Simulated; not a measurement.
# Simulated XPS, UPS and emission spectra of HfO2, part 2 of 3

What would valence photoemission of HfO2 look like, and what sets its shape?

DFT, PBE, plane-wave PAW, default files, scalar-relativistic (the session's first sound run).

So far. Step 2 (The base run): At this lattice the functional leaves a pressure of 9.8 GPa, which widens the bands against the functional's own equilibrium.

**3. With spin–orbit coupling**

This step: DFT, PBE, plane-wave PAW, default files, with spin-orbit coupling.

Spin–orbit coupling splits and shifts levels of heavy atoms, so the bands are solved again with spinors.

The input, input.yaml:

```yaml
crystal:
  lattice:
    - [5.21946336, 0.0, 0.0]
    - [0.0, 5.00476369, 0.0]
    - [0.0, 0.0, 5.03268505]
  atoms:
    - { symbol: Hf, position: [0.966994, 0.73252082, 0.74144035] }
    - { symbol: Hf, position: [0.533006, 0.73252082, 0.24144035] }
    - { symbol: Hf, position: [0.466994, 0.26747918, 0.74144035] }
    - { symbol: Hf, position: [0.033006, 0.26747918, 0.24144035] }
    - { symbol: O, position: [0.63212745, 0.9286454, 0.87926726] }
    - { symbol: O, position: [0.86787255, 0.9286454, 0.37926726] }
    - { symbol: O, position: [0.23394852, 0.53988305, 0.49229239] }
    - { symbol: O, position: [0.26605148, 0.53988305, 0.99229239] }
    - { symbol: O, position: [0.76605148, 0.46011695, 0.99229239] }
    - { symbol: O, position: [0.73394852, 0.46011695, 0.49229239] }
    - { symbol: O, position: [0.13212745, 0.0713546, 0.87926726] }
    - { symbol: O, position: [0.36787255, 0.0713546, 0.37926726] }
kpoints:
  mp_grid: { grid: [4, 6, 6] }
  band_path:
    path:
      - [0.0, 0.0, 0.0]
      - [0.5, 0.0, 0.0]
      - [0.5, 0.5, 0.0]
      - [0.0, 0.5, 0.0]
      - [0.0, 0.0, 0.0]
      - [0.0, 0.0, 0.5]
      - [0.5, 0.0, 0.5]
      - [0.5, 0.5, 0.5]
      - [0.0, 0.5, 0.5]
      - [0.0, 0.0, 0.5]
    npoints: 10
scf:
  occupations: { method: fermi_dirac, width: 0.02 }
  n_extra_bands: 56
hamiltonian:
  xc: pbe
  pseudopotentials: { kind: paw_fr }
output:
  forces: true
  stress: true
  dos:
    projected: true
    de: 0.05
    e_range: [-30, 12]
    nscf_kmesh: { grid: [8, 8, 8] }
    method: { smearing: { sigma: 0.08, scheme: gaussian } }
  fatbands: true
magnetization:
  noncollinear: true
  spin_orbit: true
```

Launch:

```sh
$ dft run input.yaml --threads 4 --pin off --max-ram 8192MiB --backend cpu --events-out ev --progress --plain --runs-dir out
```

Numbers of over 12 decimals in the logs are rounded to 6 here.

Output:

```text
[...]
non-collinear run that drives no moment, with spin-orbit: no starting moment large enough to seed its density (crystal.atoms[].spin), no starting occupations that ask for one, no magnetisation constraint and no magnetic field, so the semilocal B_xc is pinned to zero
Crystal: 12 atoms, lattice volume = 131.465 Å³
Basis set: ecut = 420 eV, 2577 PW (Γ), exchange–correlation on 72×72×72 points (8 copies of the dense FFT grid, shifted against one another)
Bands: 208, of which v1, the nominal top of the filled ones, is band 152 counted from 1 (151 counted from 0)
Symmetry: 4 space group operations + 4 with time reversal
[...]
k-points: 48 of 144 (time reversal used)
Projection manifold: j_resolved (fully-relativistic pseudo-atomic orbitals)
[...]
SCF iter   1: F=—  HF=-67522.852958 eV  |F-HF|=—  |Δ(HF+E_count)|=         —  Δρ=8.33e-2  dr2=7.48e0  dr2_m=0.00e0 (ungated)  ethr=3.10e-3  |M|=0.00e0 ∫|m|=0.00e0 μB  |m|>n=0.0e0 m-floor=0.0e0 τ_xc=0.0e0  β_m=0.30  ⟨swp⟩=6.0  Hψ=43245  notcnv=0  defer=29
[...]
spin=Noncollinear: Resta preconditioning applied to the charge; magnetization (m_x, m_y, m_z) channels mix plain (no charge-response kernel on spin).
SCF iter   2: F=—  HF=-67521.550902 eV  |F-HF|=—  |Δ(HF+E_count)|=    1.30e0  Δρ=5.50e-2  dr2=3.30e0  dr2_m=0.00e0 (ungated)  ethr=3.10e-3  |M|=0.00e0 ∫|m|=0.00e0 μB  |m|>n=0.0e0 m-floor=0.0e0 τ_xc=0.0e0  β_m=0.52  ⟨swp⟩=3.0  Hψ=16132  notcnv=0  defer=2354
[...]
SCF iter  10: F=-67520.719764 eV  HF=-67520.719763 eV  |F-HF|=1.16e-7  |Δ(HF+E_count)|=   1.45e-6  Δρ=9.24e-6  dr2=9.21e-8  dr2_m=0.00e0 (ungated)  ethr=6.58e-11  |M|=0.00e0 ∫|m|=0.00e0 μB  |m|>n=0.0e0 m-floor=0.0e0 τ_xc=0.0e0  ⟨swp⟩=8.6  Hψ=55190  notcnv=0
SCF 1 converged in 10 iterations: F = -67520.719764 eV  dr2 = 9.21e-8
[...]
NSCF: frozen V_eff on 91 k-points
[...]
SCF converged after 10 iterations
Magnetization: |M| = 0.0000 μB,  M = (+0.0000, +0.0000, +0.0000) μB
Absolute magnetization: 0.0000 μB (∫|m|)
  site 0: m = (+0.0000, +0.0000, +0.0000) μB, |m| = 0.0000 μB  (R = 0.84 Å)
  site 1: m = (+0.0000, +0.0000, +0.0000) μB, |m| = 0.0000 μB  (R = 0.84 Å)
  site 2: m = (+0.0000, +0.0000, +0.0000) μB, |m| = 0.0000 μB  (R = 0.84 Å)
  site 3: m = (+0.0000, +0.0000, +0.0000) μB, |m| = 0.0000 μB  (R = 0.84 Å)
  site 4: m = (+0.0000, +0.0000, +0.0000) μB, |m| = 0.0000 μB  (R = 0.84 Å)
  site 5: m = (+0.0000, +0.0000, +0.0000) μB, |m| = 0.0000 μB  (R = 0.84 Å)
  site 6: m = (+0.0000, +0.0000, +0.0000) μB, |m| = 0.0000 μB  (R = 0.87 Å)
  site 7: m = (+0.0000, +0.0000, +0.0000) μB, |m| = 0.0000 μB  (R = 0.87 Å)
  site 8: m = (+0.0000, +0.0000, +0.0000) μB, |m| = 0.0000 μB  (R = 0.87 Å)
  site 9: m = (+0.0000, +0.0000, +0.0000) μB, |m| = 0.0000 μB  (R = 0.87 Å)
  site 10: m = (+0.0000, +0.0000, +0.0000) μB, |m| = 0.0000 μB  (R = 0.84 Å)
  site 11: m = (+0.0000, +0.0000, +0.0000) μB, |m| = 0.0000 μB  (R = 0.84 Å)
Free energy (F): -67520.719764 eV
[...]
Internal energy: -67520.719764 eV  (E = F + TS)
E sigma→0 (E₀):  -67520.719764 eV
Fermi energy:    17.450778 eV
[...]
--- Forces (eV/Å), atoms counted from 1 ---
  atom   1  Hf     0.04987323    -0.01698698     0.08847674
  atom   2  Hf    -0.04987323    -0.01698698     0.08847674
  atom   3  Hf     0.04987323     0.01698698     0.08847674
  atom   4  Hf    -0.04987323     0.01698698     0.08847674
  atom   5  O     -0.03109048    -0.02867527    -0.01343736
  atom   6  O      0.03109048    -0.02867527    -0.01343736
  atom   7  O      0.02857000     0.07704755    -0.07508912
  atom   8  O     -0.02857000     0.07704755    -0.07508912
  atom   9  O     -0.02857000    -0.07704755    -0.07508912
  atom  10  O      0.02857000    -0.07704755    -0.07508912
  atom  11  O     -0.03109048     0.02867527    -0.01343736
  atom  12  O      0.03109048     0.02867527    -0.01343736
  max |Σ_I F_I| component: 1.99e-4 eV/Å
--- Stress (GPa, compression-positive) ---
        9.536182       0.000000       0.000000
        0.000000       9.595464       0.000000
        0.000000       0.000000       9.232160
  P = ⅓ Tr σ = 9.4546 GPa (94.546 kbar)
--- Band table (eV; the first three rows and the last of 48) ---
  k-point 0: bands = [... 148 lower, 15.1952, 15.1952, 15.2450, 15.2450, 20.2179, 20.2179, 20.5035, 20.5035, ... 52 higher]
  k-point 1: bands = [... 148 lower, 15.1416, 15.1416, 15.1774, 15.1774, 20.1291, 20.1291, 20.4813, 20.4813, ... 52 higher]
  k-point 2: bands = [... 148 lower, 15.0431, 15.0431, 15.0576, 15.0576, 19.9429, 19.9429, 20.2273, 20.2273, ... 52 higher]
  k-point 47: bands = [... 148 lower, 14.4365, 14.4365, 14.4374, 14.4374, 19.9243, 19.9243, 19.9586, 19.9586, ... 52 higher]
```

Run time: 4.8 min. Hardware: 4 threads of AMD EPYC 9B45 (Zen 5), shared host; peak memory 4.2 GiB.

Numbers from this step:

```
free energy                                    : -67520.7198 eV
Fermi energy                                   : 17.45 eV
pressure                                       : 9.455 GPa
gap on the k-mesh                              : 4.423 eV
share of occupied states in no projected shell : 0.0026 of the occupied states in the window
gap on the path                                : 4.503 eV
least direct gap on the path                   : 4.659 eV
```

The electronic bands at the labelled points (eV, zero at the valence-band maximum; v1 is the highest filled band, c1 the lowest empty one):

| point | v4 | v3 | v2 | v1 | c1 | c2 | c3 | c4 |
| --- | --- | --- | --- | --- | --- | --- | --- | --- |
| Γ | -0.05 | -0.05 | 0.00 | 0.00 | 4.97 | 4.97 | 5.26 | 5.26 |
| halfway | -0.29 | -0.28 | -0.26 | -0.26 | 5.06 | 5.07 | 5.27 | 5.27 |
| X | -0.39 | -0.39 | -0.37 | -0.37 | 5.23 | 5.23 | 5.24 | 5.24 |
| halfway | -0.49 | -0.49 | -0.44 | -0.44 | 4.88 | 4.88 | 4.96 | 4.96 |
| S | -0.48 | -0.48 | -0.45 | -0.45 | 4.68 | 4.68 | 4.77 | 4.77 |
| halfway | -0.40 | -0.40 | -0.20 | -0.18 | 4.61 | 4.61 | 4.82 | 4.90 |
| Y | -0.19 | -0.19 | -0.11 | -0.11 | 4.57 | 4.57 | 4.92 | 4.92 |
| halfway | -0.20 | -0.20 | -0.08 | -0.08 | 4.85 | 4.86 | 5.10 | 5.12 |
| Γ | -0.05 | -0.05 | 0.00 | 0.00 | 4.97 | 4.97 | 5.26 | 5.26 |
| halfway | -0.15 | -0.15 | -0.13 | -0.13 | 4.79 | 4.79 | 5.16 | 5.16 |
| Z | -0.25 | -0.25 | -0.25 | -0.25 | 4.69 | 4.69 | 4.69 | 4.69 |
| halfway | -0.42 | -0.42 | -0.42 | -0.42 | 4.79 | 4.79 | 4.90 | 4.90 |
| U | -0.68 | -0.68 | -0.68 | -0.68 | 5.12 | 5.12 | 5.23 | 5.23 |
| halfway | -0.54 | -0.54 | -0.53 | -0.53 | 4.76 | 4.76 | 4.84 | 4.84 |
| R | -0.81 | -0.81 | -0.81 | -0.81 | 4.68 | 4.68 | 4.71 | 4.71 |
| halfway | -0.51 | -0.51 | -0.48 | -0.48 | 4.50 | 4.50 | 4.58 | 4.58 |
| T | -0.36 | -0.36 | -0.36 | -0.36 | 4.58 | 4.58 | 4.58 | 4.58 |
| halfway | -0.28 | -0.28 | -0.25 | -0.25 | 4.54 | 4.54 | 4.65 | 4.65 |
| Z | -0.25 | -0.25 | -0.25 | -0.25 | 4.69 | 4.69 | 4.69 | 4.69 |

Of the projections kept (Hf s, Hf d, Hf f, O s, O p, not projected), the largest for each band there; the rest of the weight can lie on other orbitals:

```
point        v4        v3        v2        v1         c1         c2         c3         c4
    Γ  O p 0.96  O p 0.96  O p 0.98  O p 0.98  Hf d 0.80  Hf d 0.80  Hf d 0.94  Hf d 0.94
    X  O p 0.95  O p 0.95  O p 0.95  O p 0.95  Hf d 0.85  Hf d 0.85  Hf d 0.84  Hf d 0.84
    S  O p 0.94  O p 0.94  O p 0.94  O p 0.94  Hf d 0.81  Hf d 0.81  Hf d 0.80  Hf d 0.80
    Y  O p 0.97  O p 0.97  O p 0.95  O p 0.95  Hf d 0.96  Hf d 0.96  Hf d 0.83  Hf d 0.83
    Γ  O p 0.96  O p 0.96  O p 0.98  O p 0.98  Hf d 0.80  Hf d 0.80  Hf d 0.94  Hf d 0.94
    Z  O p 0.95  O p 0.95  O p 0.95  O p 0.95  Hf d 0.87  Hf d 0.87  Hf d 0.87  Hf d 0.87
```

Maxima picked by a test of local sharpness, so broad peaks and shoulders can be missing; peaks within 0.45 eV of a curve's cut are left out. Valence peaks, by row:

| photon energy (eV) | binding energy (eV) | height (% of the maximum within 13 eV) | main shell | its share (%) |
| --- | --- | --- | --- | --- |
| 21.2 | 4.348 | 84.4 | O 2p | 65.05 |
| 21.2 | 2.848 | 73.23 | O 2p | 77.22 |
| 21.2 | 1.448 | 100 | O 2p | 86 |
| 21.2 | 0.6977 | 95.44 | O 2p | 90.9 |
| 100 | 27 | 5.069 | Hf 5p | 84.19 |
| 100 | 16.3 | 14.05 | O 2s | 89.31 |
| 100 | 10.95 | 67.76 | Hf 4f | 99.03 |
| 100 | 9.248 | 100 | Hf 4f | 99.19 |
| 100 | 4.298 | 22.21 | O 2p | 88.46 |
| 100 | 3.648 | 21.54 | O 2p | 89.98 |
| 100 | 2.848 | 22.04 | O 2p | 91.64 |
| 100 | 1.448 | 32.23 | O 2p | 95.29 |
| 100 | 0.6977 | 32.08 | O 2p | 96.58 |
| 600 | 10.95 | 67.67 | Hf 4f | 99.9 |
| 600 | 9.248 | 100 | Hf 4f | 99.94 |
| 1487 | 27 | 5.827 | Hf 5p | 96.49 |
| 1487 | 10.95 | 67.69 | Hf 4f | 99.83 |
| 1487 | 9.248 | 100 | Hf 4f | 99.9 |
| 8048 | 27 | 134.3 | Hf 5p | 99.53 |
| 8048 | 16.4 | 17.57 | O 2s | 64.85 |
| 8048 | 10.95 | 68.14 | Hf 4f | 98.29 |
| 8048 | 9.248 | 100 | Hf 4f | 99.01 |
| 8048 | 4.398 | 12.06 | Hf 5d | 75.19 |

Spectra as before, but with a recipe of its own (widths, and in some runs the light), which changes peak heights and what is resolved: Gaussian 0.15 eV, Lorentzian 0.1 eV plus 0.08 times the binding energy, unpolarised light, analyser at 60°, Fermi edge at 20 K; some photon energies differ too.

The two runs compared:

```
                         quantity  this run  base run  difference
             gap on the path (eV)    4.5027    4.5598     -0.0571
least direct gap on the path (eV)     4.659    4.6721     -0.0131
           gap on the k-mesh (eV)    4.4230    4.4672     -0.0443
```

One result that differs is the gap on the path, 4.50 eV against 4.56 eV.

At this level the gap is 4.50 eV on the path.

**4. With PBEsol**

This step: DFT, PBEsol, plane-wave PAW, default files, scalar-relativistic.

The run is repeated with PBEsol on the same cell, to see how much the levels hang on the functional.

Edit input.yaml of step 3 so:

```diff
@@ -35,6 +35,6 @@
   occupations: { method: fermi_dirac, width: 0.02 }
-  n_extra_bands: 56
+  n_extra_bands: 28
 hamiltonian:
-  xc: pbe
-  pseudopotentials: { kind: paw_fr }
+  xc: pbesol
+  pseudopotentials: { kind: paw }
 output:
@@ -47,6 +47,2 @@
     nscf_kmesh: { grid: [8, 8, 8] }
-    method: { smearing: { sigma: 0.08, scheme: gaussian } }
   fatbands: true
-magnetization:
-  noncollinear: true
-  spin_orbit: true
```

Output:

```text
[...]
Crystal: 12 atoms, lattice volume = 131.465 Å³
Basis set: ecut = 420 eV, 2577 PW (Γ), exchange–correlation on 72×72×72 points (8 copies of the dense FFT grid, shifted against one another)
Bands: 104, of which v1, the nominal top of the filled ones, is band 76 counted from 1 (75 counted from 0)
Symmetry: 4 space group operations
[...]
k-points: 48 of 144 (time reversal used)
[...]
SCF iter   1: F=—  HF=-66900.993222 eV  |F-HF|=—  |Δ(HF+E_count)|=         —  Δρ=1.84e-2  dr2=3.57e-1  ethr=1.77e-3  ⟨swp⟩=5.5  Hψ=15854  notcnv=0  defer=578
[...]
SCF iter   8: F=-66900.901349 eV  HF=-66900.901349 eV  |F-HF|=1.57e-8  |Δ(HF+E_count)|=   1.30e-7  Δρ=4.97e-6  dr2=2.95e-8  ethr=6.58e-11  ⟨swp⟩=8.3  Hψ=25699  notcnv=0
SCF 1 converged in 8 iterations: F = -66900.901349 eV  dr2 = 2.95e-8
[...]
SCF converged after 8 iterations
Free energy (F): -66900.901349 eV
[...]
Internal energy: -66900.901349 eV  (E = F + TS)
E sigma→0 (E₀):  -66900.901349 eV
Fermi energy:    17.253694 eV
[...]
--- Forces (eV/Å), atoms counted from 1 ---
  atom   1  Hf     0.00377336    -0.04651508     0.08370605
  atom   2  Hf    -0.00377336    -0.04651508     0.08370605
  atom   3  Hf     0.00377336     0.04651508     0.08370605
  atom   4  Hf    -0.00377336     0.04651508     0.08370605
  atom   5  O     -0.01018814    -0.03434925     0.00895040
  atom   6  O      0.01018814    -0.03434925     0.00895040
  atom   7  O      0.01226739     0.01631152    -0.09261903
  atom   8  O     -0.01226739     0.01631152    -0.09261903
  atom   9  O     -0.01226739    -0.01631152    -0.09261903
  atom  10  O      0.01226739    -0.01631152    -0.09261903
  atom  11  O     -0.01018814     0.03434925     0.00895040
  atom  12  O      0.01018814     0.03434925     0.00895040
  max |Σ_I F_I| component: 1.50e-4 eV/Å
--- Stress (GPa, compression-positive) ---
        1.720079       0.000000       0.000000
        0.000000       1.793424       0.000000
        0.000000       0.000000       1.524112
  P = ⅓ Tr σ = 1.6792 GPa (16.792 kbar)
--- Band table (eV; the first three rows and the last of 48) ---
  k-point 0: bands = [... 72 lower, 14.3967, 14.9200, 15.0349, 15.0832, 19.9747, 20.2465, 20.3545, 20.7989, ... 24 higher]
  k-point 1: bands = [... 72 lower, 14.0792, 14.8695, 14.9830, 15.0090, 19.8919, 20.2412, 20.3084, 20.7841, ... 24 higher]
  k-point 2: bands = [... 72 lower, 14.4826, 14.8277, 14.8770, 14.8808, 19.7056, 19.9921, 20.2662, 20.5525, ... 24 higher]
  k-point 47: bands = [... 72 lower, 14.2472, 14.2472, 14.2472, 14.2472, 19.7163, 19.7163, 19.7163, 19.7163, ... 24 higher]
```

Run time: 33 s. Hardware: 4 threads; peak memory 1.3 GiB; 2.1 min of CPU time.

This step gave:

```
free energy                                    : -66900.9013 eV
Fermi energy                                   : 17.25 eV
pressure                                       : 1.679 GPa
gap on the k-mesh                              : 4.360 eV
share of occupied states in no projected shell : 0.003 of the occupied states in the window
gap on the path                                : 4.457 eV
least direct gap on the path                   : 4.574 eV
```

The electronic bands at the labelled points (eV, zero at the valence-band maximum; v1 is the highest filled band, c1 the lowest empty one):

| point | v4 | v3 | v2 | v1 | c1 | c2 | c3 | c4 |
| --- | --- | --- | --- | --- | --- | --- | --- | --- |
| Γ | -0.69 | -0.16 | -0.05 | 0.00 | 4.89 | 5.16 | 5.27 | 5.72 |
| halfway | -0.58 | -0.56 | -0.29 | -0.26 | 5.00 | 5.17 | 5.42 | 5.65 |
| X | -0.68 | -0.68 | -0.38 | -0.38 | 5.17 | 5.17 | 5.60 | 5.60 |
| halfway | -0.60 | -0.60 | -0.47 | -0.47 | 4.85 | 4.85 | 5.37 | 5.37 |
| S | -0.62 | -0.62 | -0.47 | -0.47 | 4.65 | 4.65 | 5.11 | 5.11 |
| halfway | -0.77 | -0.67 | -0.39 | -0.19 | 4.53 | 4.81 | 4.89 | 5.41 |
| Y | -0.80 | -0.38 | -0.19 | -0.11 | 4.47 | 4.86 | 4.92 | 5.57 |
| halfway | -0.72 | -0.53 | -0.20 | -0.07 | 4.77 | 5.03 | 5.25 | 5.35 |
| Γ | -0.69 | -0.16 | -0.05 | 0.00 | 4.89 | 5.16 | 5.27 | 5.72 |
| halfway | -0.80 | -0.24 | -0.15 | -0.14 | 4.71 | 5.10 | 5.16 | 5.59 |
| Z | -0.34 | -0.34 | -0.26 | -0.26 | 4.61 | 4.61 | 5.28 | 5.28 |
| halfway | -0.46 | -0.46 | -0.45 | -0.45 | 4.76 | 4.76 | 5.42 | 5.42 |
| U | -0.70 | -0.70 | -0.70 | -0.70 | 5.16 | 5.16 | 5.16 | 5.16 |
| halfway | -0.87 | -0.87 | -0.54 | -0.54 | 4.72 | 4.72 | 5.16 | 5.16 |
| R | -0.84 | -0.84 | -0.84 | -0.84 | 4.63 | 4.63 | 4.63 | 4.63 |
| halfway | -0.92 | -0.92 | -0.50 | -0.50 | 4.46 | 4.46 | 4.84 | 4.84 |
| T | -1.01 | -1.01 | -0.36 | -0.36 | 4.50 | 4.50 | 4.90 | 4.90 |
| halfway | -0.68 | -0.68 | -0.27 | -0.27 | 4.51 | 4.51 | 5.14 | 5.14 |
| Z | -0.34 | -0.34 | -0.26 | -0.26 | 4.61 | 4.61 | 5.28 | 5.28 |

Of the projections kept (Hf s, Hf d, Hf f, O s, O p, not projected), the largest for each band there; the rest of the weight can lie on other orbitals:

```csv
point,v4,v3,v2,v1,c1,c2,c3,c4
Γ,O p 0.88,O p 0.97,O p 0.96,O p 0.98,Hf d 0.79,Hf d 0.94,Hf d 0.86,Hf d 0.85
X,O p 0.91,O p 0.91,O p 0.95,O p 0.95,Hf d 0.85,Hf d 0.85,Hf d 0.78,Hf d 0.78
S,O p 0.93,O p 0.93,O p 0.94,O p 0.94,Hf d 0.80,Hf d 0.80,Hf d 0.87,Hf d 0.87
Y,O p 0.96,O p 0.95,O p 0.97,O p 0.95,Hf d 0.96,Hf d 0.83,Hf d 0.82,Hf d 0.73
Γ,O p 0.88,O p 0.97,O p 0.96,O p 0.98,Hf d 0.79,Hf d 0.94,Hf d 0.86,Hf d 0.85
Z,O p 0.95,O p 0.95,O p 0.95,O p 0.95,Hf d 0.86,Hf d 0.86,Hf d 0.92,Hf d 0.92
```

The DOS has structure finer than the step of the table below, so its rows give means over 1 eV, whole bins alone (the curve runs from -19.7 to 12.6 eV). Peaks (eV: height): total -10.1: 484; Hf 4f -10.1: 482; O 2p -4.1: 10.4, -1.9: 10.4, -1.5: 12.1, -0.7: 11.4; Hf 5d 4.9: 6.87, 5.2: 7.72, 6.1: 8.02, 8.9: 6.69; Hf 6s -17.5: 0.613, 8.9: 0.618, 11.2: 1.23, 12.0: 1.10.

* holds the states left over by the projection beside any projected weight of its own. The DOS by E, zero at the valence-band maximum; means over each step; values in states/eV/cell:

```csv
E (eV),total,Hf 4f,O 2p,Hf 5d,Hf 6s,Hf 6p*,O 2s
-19,0,0,0,0,0,0,0
-18,0.810,0.00134,0.00417,0.0170,0.237,0.0182,0.531
-17,6.61,0.0262,0.0305,0.900,0.470,0.162,5.01
-16,8.58,0.0686,0.0218,0.935,0.182,0.286,7.07
-15,0,0,0,0,0,0,0
-14,0,0,0,0,0,0,0
-13,0,0,0,0,0,0,0
-12,0,0,0,0,0,0,0
-11,0,0,0,0,0,0,0
-10,56.0,55.7,0.217,0.0347,0.0115,0.00712,0.0615
-9,0,0,0,0,0,0,0
-8,0,0,0,0,0,0,0
-7,0,0,0,0,0,0,0
-6,0.184,7.0e-4,0.120,0.0467,0.0130,0.00135,0.00141
-5,6.42,0.0229,4.41,1.58,0.284,0.0697,0.0578
-4,9.39,0.0373,6.78,2.12,0.222,0.139,0.0899
-3,7.79,0.0412,6.14,1.16,0.199,0.134,0.115
-2,10.1,0.0582,8.55,1.15,0.102,0.189,0.0997
-1,10.6,0.0478,9.54,0.687,0.0511,0.190,0.0657
0,3.48,0.0129,3.30,0.107,0.00725,0.0464,0.0124
1,0,0,0,0,0,0,0
2,0,0,0,0,0,0,0
3,0,0,0,0,0,0,0
4,0.408,0,0.0371,0.350,0.00615,0.00957,0.00425
5,7.34,0.00192,0.781,6.20,0.0968,0.165,0.0938
6,8.06,0.00169,1.07,6.28,0.171,0.299,0.230
7,6.14,0.00132,0.742,4.37,0.245,0.295,0.487
8,5.45,0.00161,0.867,3.48,0.355,0.283,0.459
9,6.24,0.00157,1.04,3.89,0.387,0.346,0.574
10,6.60,0.00183,1.51,3.83,0.488,0.498,0.281
11,3.51,9.4e-4,0.734,1.32,0.864,0.506,0.0898
12,2.77,5.2e-4,0.281,0.257,0.928,1.26,0.0399
```

This run's widths, added to any smearing of the DOS itself: Gaussian 0.6 eV, Lorentzian 0.05 eV plus 0.05 an eV of depth. Intensity against binding energy, zero at the valence-band maximum; values in % of the maximum within 13 eV:

```csv
binding energy (eV),21.2 eV,40.8 eV,1486.7 eV,2984.3 eV,5414.7 eV
-1,1.28,1.32,0.104,0.115,0.138
0,28.8,30.0,0.233,0.301,0.451
1,93.6,95.4,0.661,1.06,1.88
2,92.0,90.3,0.892,1.57,2.92
3,73.4,70.0,0.919,1.66,3.17
4,81.4,73.3,1.22,2.33,4.51
5,54.7,48.4,1.10,1.94,3.62
6,6.59,6.08,0.769,0.875,1.09
7,1.50,1.75,1.23,1.26,1.32
8,0.762,1.49,2.69,2.71,2.75
9,0.474,3.33,10.7,10.7,10.7
10,-,25.6,96.9,96.9,96.9
11,-,4.63,16.0,16.0,16.1
12,-,1.39,3.27,3.32,3.40
13,-,1.14,1.44,1.51,1.66
14,-,1.67,0.916,1.06,1.37
15,-,4.86,1.04,1.52,2.56
16,-,21.1,2.88,5.03,9.67
17,-,15.7,2.11,3.75,7.36
18,-,4.60,0.740,1.24,2.39
19,-,1.42,0.307,0.453,0.781
```

Spectra as before, but with a recipe of its own (widths, and in some runs the light), which changes peak heights and what is resolved: Gaussian 0.6 eV, Lorentzian 0.05 eV plus 0.05 times the binding energy, linear light, analyser at 0°, Fermi edge at 20 K; some photon energies differ too.

Side by side:

```csv
quantity,this run,base run,difference
gap on the path (eV),4.4568,4.5598,-0.103
least direct gap on the path (eV),4.5742,4.6721,-0.0979
gap on the k-mesh (eV),4.3604,4.4672,-0.107
```

One result that differs is the gap on the k-mesh, 4.36 eV against 4.47 eV.

At this level the gap is 4.46 eV on the path.

(Continued in part 3 of 3.)

[Logs are printed without paths, hosts, clocks, repeated set-up lines and the standing remarks that a program may print on its own settings, such as how far it seeks lower states.]

[Hosts, paths, dates, database ids (printed as entryN), source tags and the programs' standing remarks are cut or masked in the printed files.]

[Maps of the electrostatic potential energy from the program leave out the sawtooth potential of an applied field or a dipole correction, so their vacuum need not be flat; work functions include it.]

[Peak lists hold at most the 14 tallest peaks of each spectrum; further lines can be left out.]
